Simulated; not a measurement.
Computed results, one entry a study.

## Lattice dynamics of CoH (Fm-3m)

It takes space group Fm-3m (No. 225, cubic). The conventional cell has a = 3.650 Å, b = 3.650 Å, c = 3.650 Å, α = 90.00°, β = 90.00°, γ = 90.00°. Nearest to Co lie 6 H at 1.82 Å. Nearest to H lie 6 Co at 1.82 Å. Farther neighbours are not listed.

```xyz
2
Lattice="0.0000 1.8248 1.8248 1.8248 0.0000 1.8248 1.8248 1.8248 0.0000" Properties=species:S:1:pos:R:3 pbc="T T T"
Co    0.0000    0.0000    0.0000
H     1.8248    1.8248    1.8248
```

* method: DFT PBEsol, scalar-relativistic, plane waves, norm-conserving pseudopotentials
* program: unnamed code
* settings of one run: cutoff 1306.15 eV, 20×20×20 k-mesh, Gaussian occupations, smearing width 0.15 eV, collinear spin, starting moments 1.24 0 μB
* cost: 2 runs, 77 s in all on 4 threads of Arm Neoverse V2, shared host (the runs of this entry)
* notes: The run is spin-polarised, with a total moment of 1.14 μB a cell (absolute 1.25). The ferromagnetic order comes from parallel starting moments and need not be the ground state. With no gap, or one that is small against the smearing, the frequencies hang on the k mesh and the smearing, most of all near Kohn anomalies. These are harmonic frequencies at zero temperature: anharmonic shifts, linewidths and thermal expansion are left out.
* space group (within 0.01 Å): Fm-3m
* volume per atom: 6.08 Å³
* electronic character: no gap on this mesh
* highest optical mode at the zone centre (no LO-TO term): 748 cm⁻¹
* lowest optical zone-centre mode: 748 cm⁻¹
* imaginary modes at Γ (the only wavevector solved): none
* net magnetic moment of the cell as run: 1.14 μB

The structure is stable against zone-centre distortions, since no mode there is imaginary; runs at other wavevectors are not part of this account. The optical modes at Γ form one degenerate level at 748 cm⁻¹.

[Logs are printed without paths, hosts, clocks, repeated set-up lines and the standing remarks that a program may print on its own settings, such as how far it seeks lower states.]

[Hosts, paths, dates, database ids (printed as entryN), source tags and the programs' standing remarks are cut or masked in the printed files.]
